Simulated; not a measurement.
# Starting-point dependence of the GW gap of SrHfO3 (Pm-3m)

One-shot GW is not self-consistent; how far does the start matter for SrHfO3 (Pm-3m)?

Method: G0W0 on several functionals, plane waves, PAW.

In doubt: masses and optical values from hybrid runs of this build are listed as unsure (step 3), which bears on the screening that GW takes from such a start.

## (1) Starting point

Symmetry: Pm-3m, No. 221, cubic system. Conventional cell: a = 4.114 Å, b = 4.114 Å, c = 4.114 Å, α = 90.00°, β = 90.00°, γ = 90.00°. Nearest to Sr lie 12 O at 2.91 Å. Hf has 6 O at 2.06 Å nearest. Nearest to O lie 2 Hf at 2.06 Å and 4 Sr at 2.91 Å. Farther neighbours and most contacts between anions are not listed.

Structure file:

```cif
data_structure
_symmetry_space_group_name_H-M 'Pm-3m'
_symmetry_Int_Tables_number 221
_cell_length_a 4.1138
_cell_length_b 4.1138
_cell_length_c 4.1138
_cell_angle_alpha 90.000
_cell_angle_beta 90.000
_cell_angle_gamma 90.000
_cell_volume 69.62
loop_
_atom_site_label
_atom_site_type_symbol
_atom_site_symmetry_multiplicity
_atom_site_Wyckoff_symbol
_atom_site_fract_x
_atom_site_fract_y
_atom_site_fract_z
_atom_site_occupancy
Sr1 Sr 1 b 0.50000 0.50000 0.50000 1
Hf1 Hf 1 a 0.00000 0.00000 0.00000 1
O1 O 3 d 0.50000 0.00000 0.00000 1
```

The cell and positions come from the Crystallography Open Database and are kept as given unless a step says otherwise. Spin-orbit coupling is left out unless a step names it.

## (2) G0W0 on LDA

Now the one-shot GW correction: screening in the RPA, then the self-energy of the levels asked for. This step takes PAW set soft_1 files.

This step: G0W0 on LDA, plane waves, PAW; PAW set soft_1.

File input.yaml:

```yaml
crystal:
  lattice:
    - [4.1138, 0.0, 0.0]
    - [0.0, 4.1138, 0.0]
    - [0.0, 0.0, 4.1138]
  atoms:
    - { symbol: Sr, position: [0.5, 0.5, 0.5] }
    - { symbol: Hf, position: [0.0, 0.0, 0.0] }
    - { symbol: O, position: [0.5, 0.0, 0.0] }
    - { symbol: O, position: [0.0, 0.5, 0.0] }
    - { symbol: O, position: [0.0, 0.0, 0.5] }
kpoints:
  mp_grid: { grid: [4, 4, 4] }
hamiltonian:
  xc: lda
  pseudopotentials: { kind: paw, paw: { folder: soft_1 }, xc_functional: pbe }
scf:
  occupations: { method: fixed }
gw:
  n_empty_bands: 158
  ecut_chi: 100
  qp_bands: [v2, c2]
  qp_kpoints: band_edges
  screening: { model: contour_deformation }
```

The run is started by

```console
dft run input.yaml --threads 4 --pin off --max-ram 138240MiB --backend cuda --events-out ev --progress --plain --runs-dir out --devices 1 --max-vram 26GiB
```

Numbers of over 12 decimals in the logs are rounded to 6 here.

The log of the run:

```text
GPUs: using 1 of 1 available (devices: 1).
Engine: dft, x86_64-unknown-linux-gnu
Pseudopotentials: kind: paw
Pseudopotential: Sr, paw, valence charge 10, recommended cutoff 420 eV (normal), soft_1/Sr.paw
Pseudopotential: Hf, paw, valence charge 26, recommended cutoff 420 eV (normal), soft_1/Hf.paw
Pseudopotential: O, paw, valence charge 6, recommended cutoff 420 eV (normal), soft_1/O.paw
Functional definition: SPW92
  exchange = slater_x
  correlation = pw_c
device memory: the entry about to start is reckoned to put 1.4 GiB on a device that reports 72.3 GiB free (of which the cap on the GPU budget leaves the run 26.0 GiB)
GPU FFT provider: cuFFT
GPU libraries: cuBLAS 13.8.2, cuFFT 12.4.0, cuSOLVER 12.3.4
Crystal: 5 atoms, lattice volume = 69.619 Å³
Basis set: ecut = 420 eV, 1357 PW (Γ)
Bands: 33, of which v1, the nominal top of the filled ones, is band 27 counted from 1 (26 counted from 0)
Symmetry: 48 space group operations
Space group: Pm-3m (ITA 221), of the structure as read, at distance tolerance 4.1e-5 Å
k-points: 10 of 64
Non-local potential: Sr, projectors of the file, l = 0: 3, l = 1: 2, l = 2: 2
Non-local potential: Hf, projectors of the file, l = 0: 3, l = 1: 2, l = 2: 2, l = 3: 3
Non-local potential: O, projectors of the file, l = 0: 2, l = 1: 2, l = 2: 1
PAW form: soft (Blöchl's): semilocal exchange-correlation on the pseudo side does not see the compensation charge
PAW frozen core: Sr, regenerated for the run's functional, and the local potential with it (the file was generated under x = pbe(κ = 0.804, μ = 0.219515), c = pbe(β = 0.066725))
PAW frozen core: Hf, regenerated for the run's functional, and the local potential with it (the file was generated under x = pbe(κ = 0.804, μ = 0.219515), c = pbe(β = 0.066725))
PAW frozen core: O, regenerated for the run's functional, and the local potential with it (the file was generated under x = pbe(κ = 0.804, μ = 0.219515), c = pbe(β = 0.066725))
PAW one-centre angular grid: Sr, 110 points (default); XC on 64 Gauss nodes
PAW one-centre angular grid: Hf, 590 points (default); XC on 64 Gauss nodes
PAW one-centre angular grid: O, 110 points (default); XC on 64 Gauss nodes
Initial density: superposition of atomic densities (chi_scale 0.1, normalization cell, long waves kept (reshape's long-wave potential 0.00 eV rms))
Initial wavefunctions: pseudopotential atomic-orbital guess
GPU buffer pool allocated for 27000 grid points (all kernels)
GPU transforms: local potential and band sums: pruned to the plane-wave sphere, on 27×27×27
Functional: x = slater, c = lda
SCF iter   1: F=—  HF=-20598.510228 eV  |F-HF|=—  |Δ(HF+E_count)|=         —  Δρ=9.21e-2  dr2=4.90e0  ethr=3.10e-3  ⟨swp⟩=5.1  Hψ=1218  notcnv=0  defer=30
preconditioner: auto → Resta (q_TF=auto, 2.615 Å⁻¹)  ε∞=4.7  [insulator: Δε(μ)=2.129 eV  Ē_g=15.412 eV  n_scr=18 (ndim 8)  ℏωp=29.5 eV  f_vac=0.000  ε∞_Penn≈4.7]
SCF iter   2: F=—  HF=-20597.357231 eV  |F-HF|=—  |Δ(HF+E_count)|=    1.15e0  Δρ=3.39e-2  dr2=7.02e-1  ethr=3.10e-3  ⟨swp⟩=2.9  Hψ=739  notcnv=0  defer=31
SCF iter   3: F=—  HF=-20597.165274 eV  |F-HF|=—  |Δ(HF+E_count)|=   1.92e-1  Δρ=1.84e-2  dr2=2.08e-1  ethr=1.30e-3  ⟨swp⟩=2.0  Hψ=508  notcnv=0  defer=33
SCF iter   4: F=—  HF=-20597.118260 eV  |F-HF|=—  |Δ(HF+E_count)|=   4.70e-2  Δρ=5.76e-3  dr2=1.22e-2  ethr=3.85e-4  ⟨swp⟩=3.1  Hψ=633  notcnv=0  defer=36
SCF iter   5: F=—  HF=-20597.122392 eV  |F-HF|=—  |Δ(HF+E_count)|=   4.13e-3  Δρ=2.17e-3  dr2=2.86e-3  ethr=2.26e-5  ⟨swp⟩=2.1  Hψ=565  notcnv=0  defer=37
SCF iter   6: F=—  HF=-20597.121548 eV  |F-HF|=—  |Δ(HF+E_count)|=   8.44e-4  Δρ=3.79e-4  dr2=1.03e-4  ethr=5.29e-6  ⟨swp⟩=2.1  Hψ=607  notcnv=0  defer=37
SCF iter   7: F=—  HF=-20597.121632 eV  |F-HF|=—  |Δ(HF+E_count)|=   8.38e-5  Δρ=1.38e-4  dr2=1.28e-5  ethr=1.92e-7  ⟨swp⟩=2.2  Hψ=598  notcnv=0  defer=33
SCF iter   8: F=—  HF=-20597.121635 eV  |F-HF|=—  |Δ(HF+E_count)|=   3.27e-6  Δρ=4.13e-5  dr2=1.27e-6  ethr=2.37e-8  ⟨swp⟩=2.0  Hψ=539  notcnv=0  defer=24
SCF iter   9: F=-20597.121635 eV  HF=-20597.121635 eV  |F-HF|=4.68e-8  |Δ(HF+E_count)|=   3.58e-9  Δρ=8.65e-6  dr2=6.30e-8  ethr=1.85e-10  ⟨swp⟩=10.1  Hψ=1615  notcnv=0
SCF 1 converged in 9 iterations: F = -20597.121635 eV  dr2 = 6.30e-8
  greatest PAW one-centre occupation: 0.998 electrons in one spin orbital (limit 2), on the Hf atom at site 1 (counted from 0), in its partial waves of l = 3
device memory: the entry about to start is reckoned to put 2.0 GiB on a device that reports 71.0 GiB free (of which the cap on the GPU budget leaves the run 26.0 GiB)
NSCF: frozen V_eff on 10 k-points
the band table was solved once the SCF had ended and its energy, with any forces and stress, was formed, with the checks that follow a solve (1444 applications of the Hamiltonian). They found nothing against the state; the energy, forces and stress were not computed again (output.eigenvalues in the input reference)
device memory: the entry about to start is reckoned to put 3.7 GiB on a device that reports 71.0 GiB free (of which the cap on the GPU budget leaves the run 26.0 GiB)
NSCF: frozen V_eff on 10 k-points
G₀W₀ screening: q 1/10
[... further progress lines ...]
SCF converged after 9 iterations
Free energy (F): -20597.121635 eV
Harris-Foulkes:  -20597.121635 eV  (|F-HF|=4.68e-8)
Internal energy: -20597.121635 eV  (E = F + TS)
E sigma→0 (E₀):  -20597.121635 eV
Fermi energy:    10.024861 eV
--- Per-component energies (eV) ---
  E_band       = -169.301173
  E_kinetic    = 1142.345066
  E_local      = -9547.436490  (includes V_loc(G=0)·N_el)
  E_nonlocal   = 479.118148
  E_hartree    = 4346.843418
  E_xc         = -650.121963
  E_vxc        = -683.369512  (∫ρ·V_xc dr)
  E_paw        = -10506.986606  (= ΣΔE_a)
  E_vpaw       = -253.640357  (= ΣTr[D̂ρ^β])
  E_aug_tail   = 0.002473  (compensation charges beyond the density's cutoff)
  E_ewald      = -5863.927668
  E_core_change = 3.041987  (= ΣΔE_core)
  E_smearing   = -0.000000  (= −TS)
  E_closure    = -0.000000  (closes the sum)
  Σ components = -20597.121635   (vs F -20597.121635, Δ=0.00e0)
--- Band table (eV; the first three rows and the last of 10) ---
  k-point 0: bands = [... 23 lower, 9.0500, 9.8362, 9.8362, 9.8362, 13.6639, 13.6639, 13.6639, 14.5000, ... 2 higher]
  k-point 1: bands = [... 23 lower, 8.5163, 8.6845, 9.6996, 9.6996, 13.9101, 14.9759, 14.9759, 15.5409, ... 2 higher]
  k-point 2: bands = [... 23 lower, 7.9931, 8.3731, 9.6301, 9.6301, 14.2264, 16.4163, 16.5255, 16.5255, ... 2 higher]
  k-point 9: bands = [... 23 lower, 6.5012, 10.0249, 10.0249, 10.0249, 16.1883, 16.1883, 16.1883, 18.1515, ... 2 higher]
--- G₀W₀: contour deformation, 6 samples at zero and on the imaginary axis and 1 off it, 64 q-points, 158 empty bands' worth ---
  eigenvalues of the whole cell's RPA ε∞ on this k-mesh (on a slab, of 1 + 4πα/V) = 4.4449, 4.4449, 4.4449; static W/v taken at q = 0 is 0.224975
  bands read: the sum over 185 bands ends inside a degenerate multiplet in 5 slots, whose members it reads at an even weight; the widest, k=0: bands 184 to 186 (counted from 1) at 2/3 each
  gw.qp_kpoints: band_edges: 7 of 10 stored k-points solved, in 1 pass; an edge of the gap read off the rows below is read off those points alone
    valence top: of the k-points left out ik 6 came nearest to being solved in a further pass, in band 27 (counted from 1, as in the quasiparticle table): it holds the edge there only if its correction is more favourable than any solved in that band by at least 0.515 eV; those differ by 0.100 eV
    conduction bottom: of the k-points left out ik 3 came nearest to being solved in a further pass, in band 28 (counted from 1, as in the quasiparticle table): it holds the edge there only if its correction is more favourable than any solved in that band by at least 1.490 eV; those differ by 0.286 eV
    ik  band        ε_KS         Σx   Σc(E_QP)       V_xc       Z   E_QP_lin       E_QP  E_QP is
     0    26      9.8362   -27.9716     4.7269   -22.7656  0.7651     9.3545     9.3572  root
     0    27      9.8362   -27.9716     4.7269   -22.7656  0.7651     9.3545     9.3572  root
     0    28     13.6639    -9.7614    -4.4394   -15.5334  0.8264    15.0130    14.9966  root
     0    29     13.6639    -9.7614    -4.4394   -15.5334  0.8264    15.0130    14.9966  root
     1    26      9.6996   -27.8594     4.7361   -22.6297  0.7651     9.2031     9.2060  root
     1    27      9.6996   -27.8594     4.7361   -22.6297  0.7651     9.2031     9.2060  root
     1    28     13.9101   -10.0615    -4.5152   -15.9351  0.8241    15.2862    15.2685  root
     1    29     14.9759   -11.3810    -4.4378   -17.2559  0.8103    16.4353    16.4130  root
     2    26      9.6301   -27.8796     4.7694   -22.6055  0.7649     9.1222     9.1253  root
     2    27      9.6301   -27.8796     4.7694   -22.6055  0.7649     9.1222     9.1253  root
     2    28     14.2264   -10.6017    -4.6263   -16.6234  0.8202    15.6415    15.6218  root
     2    29     16.4163    -8.4178    -4.4280   -14.2316  0.8175    17.8233    17.8021  root
     5    26      9.1597   -28.1126     4.9008   -22.6453  0.7666     8.5892     8.5933  root
     5    27      9.9527   -25.4512     4.4755   -20.5605  0.7571     9.5355     9.5376  root
     5    28     16.4561   -13.2132    -4.7282   -19.5597  0.7867    18.1118    18.0745  root
     5    29     16.4561   -13.2132    -4.7282   -19.5597  0.7867    18.1118    18.0745  root
     7    26      9.3356   -24.7295     4.4566   -19.7643  0.7566     8.8235     8.8270  root
     7    27      9.5961   -25.0925     4.4836   -20.1370  0.7564     9.1213     9.1241  root
     7    28     15.8909   -11.2671    -4.6398   -17.3739  0.8053    17.3840    17.3578  root
     7    29     16.3317    -9.5938    -4.6789   -15.7205  0.8124    17.8047    17.7795  root
     8    26      9.4591   -24.9132     4.4700   -19.9504  0.7567     8.9631     8.9663  root
     8    27      9.9884   -25.5422     4.4837   -20.6485  0.7570     9.5763     9.5784  root
     8    28     16.4707    -7.9959    -4.5993   -14.0226  0.8256    17.9203    17.8980  root
     8    29     16.5236   -10.6249    -4.6176   -16.7479  0.8048    18.0572    18.0289  root
     9    26     10.0249   -25.6385     4.4934   -20.7402  0.7570     9.6179     9.6199  root
     9    27     10.0249   -25.6385     4.4934   -20.7402  0.7570     9.6179     9.6199  root
     9    28     16.1883    -7.6165    -4.5429   -13.5270  0.8300    17.5752    17.5558  root
     9    29     16.1883    -7.6165    -4.5429   -13.5270  0.8300    17.5752    17.5558  root
```

Wall time 6.7 s (1 × NVIDIA H100 80GB HBM3 (shared by 3 runs) with 4 threads of AMD EPYC 7R13 (Zen 3), shared host); peak memory 1.1 GiB; 8.9 s of CPU time.

In the SCF lines HF is the Harris–Foulkes energy and dr2 the Hartree energy of the density residual, in eV; the loop may stop once dr2 is under the threshold and the program's other checks hold. Hψ counts applications of the Hamiltonian.

Numbers from this step:

* bands summed: 185
* RPA ε∞ on this mesh (eigenvalues): 4.445, 4.445, 4.445
* plane waves in the screening matrix: 171
* q-points in the mesh: 64
* G0W0 gap on the mesh: 5.377 eV
* k of the valence top: -0.5, -0.5, -0.5
* k of the conduction bottom: 0, 0, 0
* starting gap on the mesh: 3.639 eV
* Z at the valence top: 0.7570
* Z at the conduction bottom: 0.8264
* least direct G0W0 gap on the computed points: 5.639 eV

The gap on the mesh goes from 3.64 eV to 5.38 eV, a correction of +1.74 eV. Between the two edge states, bare exchange in place of the xc potential would open the gap by 10.67 eV, and correlation takes back 8.93 eV.

## (3) G0W0 on HSE06

One-shot GW remembers its start. Another functional's orbitals and levels show by how much.

This step: G0W0 on HSE06, plane waves, PAW; PAW set soft_1.

input.yaml: that of step 2 with these lines changed.

```diff
@@ -14,4 +14,4 @@
 hamiltonian:
-  xc: lda
-  pseudopotentials: { kind: paw, paw: { folder: soft_1 }, xc_functional: pbe }
+  xc: hse06
+  pseudopotentials: { kind: paw, paw: { folder: soft_1 } }
 scf:
```

The log of the run:

```text
GPUs: using 1 of 1 available (devices: 1).
[...]
davidson cushion auto → on  (no smearing: the cushion is to keep the highest requested band from converging to the state above it; pin scf.eigensolver.cushion to override)
[...]
GPU FFT provider: cuFFT
GPU libraries: cuBLAS 13.8.2, cuFFT 12.4.0, cuSOLVER 12.3.4
Crystal: 5 atoms, lattice volume = 69.619 Å³
Basis set: ecut = 420 eV, 1357 PW (Γ)
Bands: 33, of which v1, the nominal top of the filled ones, is band 27 counted from 1 (26 counted from 0)
Symmetry: 48 space group operations
[...]
k-points: 10 of 64
[...]
GPU buffer pool allocated for 27000 grid points (all kernels)
[...]
SCF iter   1: F=—  HF=-20978.535791 eV  |F-HF|=—  |Δ(HF+E_count)|=         —  Δρ=7.95e-2  dr2=3.59e0  ethr=1.00e-1  ⟨swp⟩=6.8  Hψ=1008  notcnv=0
[...]
SCF iter   6: F=-20977.786403 eV  HF=-20977.786368 eV  |F-HF|=3.49e-5  |Δ(HF+E_count)|=   8.93e-4  Δρ=4.84e-4  dr2=1.06e-4  ethr=1.93e-7  ⟨swp⟩=3.1  Hψ=1718  notcnv=0
SCF 1 stopped early in 6 iterations: F = -20977.786403 eV  dr2 = 1.06e-4
[...]
GPU FFT provider: cuFFT
GPU libraries: cuBLAS 13.8.2, cuFFT 12.4.0, cuSOLVER 12.3.4
[...]
GPU buffer pool allocated for 27000 grid points (all kernels)
[...]
Free energy (F): -20980.305288 eV
Frozen-core exchange: fock
[...]
Internal energy: -20980.305288 eV  (E = F + TS)
E sigma→0 (E₀):  -20980.305288 eV
Fermi energy:    9.379824 eV
[...]
--- Band table (eV; the first three rows and the last of 10) ---
  k-point 0: bands = [... 23 lower, 8.3225, 9.0926, 9.0926, 9.0926, 14.7474, 14.7474, 14.7474]
  k-point 1: bands = [... 23 lower, 7.8080, 7.9792, 8.9473, 8.9473, 15.0136, 16.0965, 16.0965]
  k-point 2: bands = [... 23 lower, 7.2015, 7.6758, 8.8674, 8.8674, 15.3602, 17.5757, 17.7325]
  k-point 9: bands = [... 23 lower, 5.6568, 9.3798, 9.3798, 9.3798, 17.2748, 17.2748, 17.2748]
  guard bands above this table: 3 of the run's 33 bands. The solve was not asked for them (output.publish_guard_bands: true or output.eigenvalues: true publishes all)
[...]
0    26      9.0926   -27.7090     4.2955   -23.5105  0.8000     9.1895     9.1896  root
     0    27      9.0926   -27.7090     4.2955   -23.5105  0.8000     9.1895     9.1896  root
     0    28     14.7474    -9.3801    -4.0878   -14.1721  0.8541    15.4546    15.4516  root
     0    29     14.7474    -9.3801    -4.0878   -14.1721  0.8541    15.4546    15.4516  root
     1    26      8.9473   -27.6152     4.3013   -23.3968  0.8000     9.0302     9.0303  root
     1    27      8.9473   -27.6152     4.3013   -23.3968  0.8000     9.0302     9.0303  root
     1    28     15.0136    -9.6800    -4.1515   -14.5503  0.8521    15.7355    15.7324  root
     1    29     16.0965   -10.7469    -4.1006   -15.6825  0.8425    16.9362    16.9315  root
[...]
9    26      9.3798   -25.7455     4.1344   -21.7096  0.7941     9.4782     9.4783  root
     9    27      9.3798   -25.7455     4.1344   -21.7096  0.7941     9.4782     9.4783  root
     9    28     17.2748    -7.3535    -4.1064   -12.2392  0.8580    18.0581    18.0541  root
     9    29     17.2748    -7.3535    -4.1064   -12.2392  0.8580    18.0581    18.0541  root
```

The job ended after 25 s (1 × NVIDIA H100 80GB HBM3 (shared by 3 runs) with 4 threads; peak memory 1.4 GiB; 26 s of CPU time).

Numbers from this step:

| Item | Value |
| --- | --- |
| bands summed | 185 |
| RPA ε∞ on this mesh (eigenvalues) | 3.448, 3.448, 3.448 |
| plane waves in the screening matrix | 171 |
| q-points in the mesh | 64 |
| G0W0 gap on the mesh | 5.973 eV |
| k of the valence top | -0.5, -0.5, -0.5 |
| k of the conduction bottom | 0, 0, 0 |
| starting gap on the mesh | 5.368 eV |
| Z at the valence top | 0.7941 |
| Z at the conduction bottom | 0.8541 |
| least direct G0W0 gap on the computed points | 6.262 eV |

Against the run with 4×4×4 mesh, 158 empty bands, screening to 100 eV, PAW set soft_1 files on LDA, the gap moves by +0.60 eV, while the start moved by +1.73 eV.

(Continued in part 2 of 2.)

[Paths, hosts, dates, memory and timing lines, banners, echoed tables and standing remarks are left out of the program output.]

[Logs are printed without paths, hosts, clocks, repeated set-up lines and the standing remarks that a program may print on its own settings, such as how far it seeks lower states.]

[Runs of the session that timed out or met a known fault of the program may be left out.]

[Cells called generated may have been cut or substituted from an entry of the Crystallography Open Database or the Materials Project.]

[Hosts, paths, dates, database ids (printed as entryN), source tags and the programs' standing remarks are cut or masked in the printed files.]
